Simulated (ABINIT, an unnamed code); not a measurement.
# How the form of the self-energy moves the gap of SrGaSiH (P3m1), part 2 of 2

How much does the gap of SrGaSiH (P3m1) depend on the approximation to the self-energy?

ABINIT 10.8.3; LDA and many-body steps on it, plane waves. Known limits of the many-body steps: not at the basis limit; mesh may overstate the screening; no spin-orbit coupling; coarse k mesh.

So far. Step 4 (G0W0, Godby-Needs plasmon pole): The gap on the mesh goes from 0.67 eV to 1.30 eV, a correction of +0.63 eV. Step 5 (G0W0, Engel-Farid plasmon pole): Against G0W0 in ABINIT (3×3×2 mesh, 68 bands, screening to 114.3 eV, Godby-Needs plasmon pole), the gap moves by −0.015 eV.

**6. G0W0, von der Linden-Horsch plasmon pole**

Level of this step: G0W0 on LDA, plane waves, norm-conserving pseudopotentials (ABINIT).

The input, run.abi:

```
acell 3*1.0 Angstrom
rprim 
  4.188100000006 -0.000000000001 0.000000000000
  -2.094050000002 3.627000993595 0.000000000000
  0.000000000000 0.000000000000 5.002500000000
ntypat 4
znucl 38 31 14 1
natom 4
typat 1 2 3 4
xred 
  0.000000000000 0.000000000000 0.000000000000
  0.666666666667 0.333333333333 0.549400000000
  0.333333333333 0.666666666667 0.444400000000
  0.666666666667 0.333333333333 0.903100000000
pp_dirpath "pseudos"
pseudos "Sr.upf, Ga.upf, Si.upf, H.upf"
ecut 45
ngkpt 3 3 2
nshiftk 1
shiftk 0 0 0
kptopt 1
chksymbreak 0
istwfk *1
occopt 1
irdwfk 1
optdriver 4
nband 68
gwcalctyp 0
ecutsigx 45
symsigma 1
nkptgw 3
kptgw 
  0.0000000000 0.0000000000 0.5000000000
  0.3333333333 0.3333333333 0.0000000000
  0.0000000000 0.0000000000 0.0000000000
bdgw 
  16 21
  17 20
  17 21
ecuteps 4.2
irdscr 1
ppmodel 3
indata_prefix "in"
outdata_prefix "out"
tmpdata_prefix "tmp"
```

Started as:

```sh
$ OMP_NUM_THREADS=1 mpirun -n 4 abinit run.abi > log
```

Numbers of over 12 decimals in the logs are rounded to 6 here.

What it wrote:

```text
.Version 10.8.3 of ABINIT. v10.8.2 released Aug 2026.

 Symmetries : space group P3 m 1 (#156); Bravais hP (primitive hexag.)
[... echo of the input left out ...]
== DATASET  1 ==================================================================
-   mpi_nproc: 4, omp_nthreads: 1 (-1 if OMP is not activated)

--- !DatasetInfo
iteration_state: {dtset: 1, }
dimensions: {natom: 4, nkpt: 6, mband: 68, nsppol: 1, nspinor: 1, nspden: 1, mpw: 7415, }
cutoff_energies: {ecut:  45.0, pawecutdg:  -1.0, }
[...]
Band     E0 <VxcDFT>   SigX SigC(E0)      Z dSigC/dE  Sig(E)    E-E0       E
[...]
20   9.244 -10.669  -6.003  -4.235   0.842  -0.188 -10.306   0.363   9.607
       21   9.244 -10.669  -6.003  -4.235   0.842  -0.188 -10.306   0.363   9.607

== END DATASET(S) ==============================================================
================================================================================

 -outvars: echo values of variables after computation  --------
           etotal      0.0000000000E+00
            nband          68
             nkpt           6
          spgroup         156
 [... the other variables as echoed above ...]

 Calculation completed.
```

Numbers from this step:

| Property | Result |
| --- | --- |
| G0W0 gap on the points computed | 1.336 eV |
| starting gap on the mesh | 0.6675 eV |
| k of the valence top | 0, 0, 0.5 |
| k of the conduction bottom | 0.3333, 0.3333, 0 |
| least direct G0W0 gap on the computed points | 1.770 eV |

Against G0W0 in ABINIT (3×3×2 mesh, 68 bands, screening to 114.3 eV, Godby-Needs plasmon pole), the gap moves by +0.037 eV.

**7. One-shot Hartree-Fock**

This step: one-shot Hartree-Fock on LDA, plane waves, norm-conserving pseudopotentials.

Changes to run.abi since step 6:

```diff
@@ -26,4 +26,4 @@
 optdriver 4
-nband 68
-gwcalctyp 0
+nband 22
+gwcalctyp 5
 ecutsigx 45
@@ -39,5 +39,4 @@
   17 21
-ecuteps 4.2
-irdscr 1
-ppmodel 3
+ixc_sigma 40
+fftgw 31
 indata_prefix "in"
```

What it wrote:

```text
.Version 10.8.3 of ABINIT. v10.8.2 released Aug 2026.

 Symmetries : space group P3 m 1 (#156); Bravais hP (primitive hexag.)
[... echo of the input left out ...]
== DATASET  1 ==================================================================
-   mpi_nproc: 4, omp_nthreads: 1 (-1 if OMP is not activated)

--- !DatasetInfo
iteration_state: {dtset: 1, }
dimensions: {natom: 4, nkpt: 6, mband: 22, nsppol: 1, nspinor: 1, nspden: 1, mpw: 7415, }
cutoff_energies: {ecut:  45.0, pawecutdg:  -1.0, }
[...]
Band     E0 <VxcDFT>   SigX SigC(E0)      Z dSigC/dE  Sig(E)    E-E0       E
[...]
20   9.244 -10.669  -6.003   0.000   1.000   0.000  -6.003   4.666  13.910
       21   9.244 -10.669  -6.003   0.000   1.000   0.000  -6.003   4.666  13.910

== END DATASET(S) ==============================================================
================================================================================

 -outvars: echo values of variables after computation  --------
           etotal      0.0000000000E+00
            nband          22
             nkpt           6
          spgroup         156
 [... the other variables as echoed above ...]

 Calculation completed.
```

This step gave:

| Property | Result |
| --- | --- |
| quasiparticle gap on the points computed | 5.857 eV |
| starting gap on the mesh | 0.6675 eV |
| k of the valence top | 0, 0, 0.5 |
| k of the conduction bottom | 0.3333, 0.3333, 0 |
| least direct quasiparticle gap on the computed points | 6.741 eV |

Against G0W0 in ABINIT (3×3×2 mesh, 68 bands, screening to 114.3 eV, Godby-Needs plasmon pole), the gap moves by +4.558 eV.

**8. The runs together**

```csv
run,mesh,bands,screening cutoff (eV),DFT gap (eV),gap on the mesh (eV),direct (eV),ε∞ used
"G0W0, Godby-Needs plasmon pole",3×3×2,68,114.3,0.667,1.299,1.731,41.36
"G0W0, Engel-Farid plasmon pole",3×3×2,68,114.3,0.667,1.284,1.654,41.36
"G0W0, von der Linden-Horsch plasmon pole",3×3×2,68,114.3,0.667,1.336,1.770,41.36
one-shot Hartree-Fock,3×3×2,-,-,0.667,5.857,6.741,-
```

**9. Results**

| Quantity | Value |
| --- | --- |
| G0W0, Godby-Needs plasmon pole | 1.299 eV |
| G0W0, Engel-Farid plasmon pole | 1.284 eV |
| G0W0, von der Linden-Horsch plasmon pole | 1.336 eV |
| one-shot Hartree-Fock | 5.857 eV |
| known limits | not at the basis limit; mesh may overstate the screening; no spin-orbit coupling; coarse k mesh |

**Reading.** G0W0, Engel-Farid plasmon pole: −0.015 eV against G0W0, Godby-Needs plasmon pole. G0W0, von der Linden-Horsch plasmon pole: +0.037 eV against G0W0, Godby-Needs plasmon pole. One-shot Hartree-Fock: +4.558 eV against G0W0, Godby-Needs plasmon pole. Bare exchange alone opens the gap to 5.86 eV; against G0W0, correlation takes back 4.56 eV. Bands and cutoff are finite, so the gap is not at the basis limit. The miss can reach some tenths of an eV and take either sign; the mesh is an error of its own. In the G0W0 runs levels were corrected at 3 k points alone, so a gap called «on the mesh» is the least over those, and an edge elsewhere would be missed. A denser mesh or path gives a starting gap of 0.32 eV: the GW mesh misses a band edge, so its gaps are not the fundamental one. The 3×3×2 mesh is coarse for this cell, which bears on the long-range parts of exchange and screening. For the LDA start: The RPA ε∞ on this mesh reaches over 25; with a narrow direct gap a coarse mesh can overstate it, and the correction is then too small. The many-body steps are scalar-relativistic: spin-orbit coupling is not in them.

[Paths, hosts, dates, memory and timing lines, banners, echoed tables and standing remarks are left out of the program output.]

[Logs are printed without paths, hosts, clocks, repeated set-up lines and the standing remarks that a program may print on its own settings, such as how far it seeks lower states.]

[Runs of the session that timed out or met a known fault of the program may be left out.]

[Hosts, paths, dates, database ids (printed as entryN), source tags and the programs' standing remarks are cut or masked in the printed files.]

[G0W0 gaps are taken among the corrected bands and points alone; a level outside them can change the order at an edge.]

[Where the unnamed code stands beside ABINIT at settings called matched, ABINIT's density can come from a denser mesh and the files from another edition; pairs whose starting gaps differed by over 0.03 eV were left out, so agreement reads better than it is.]
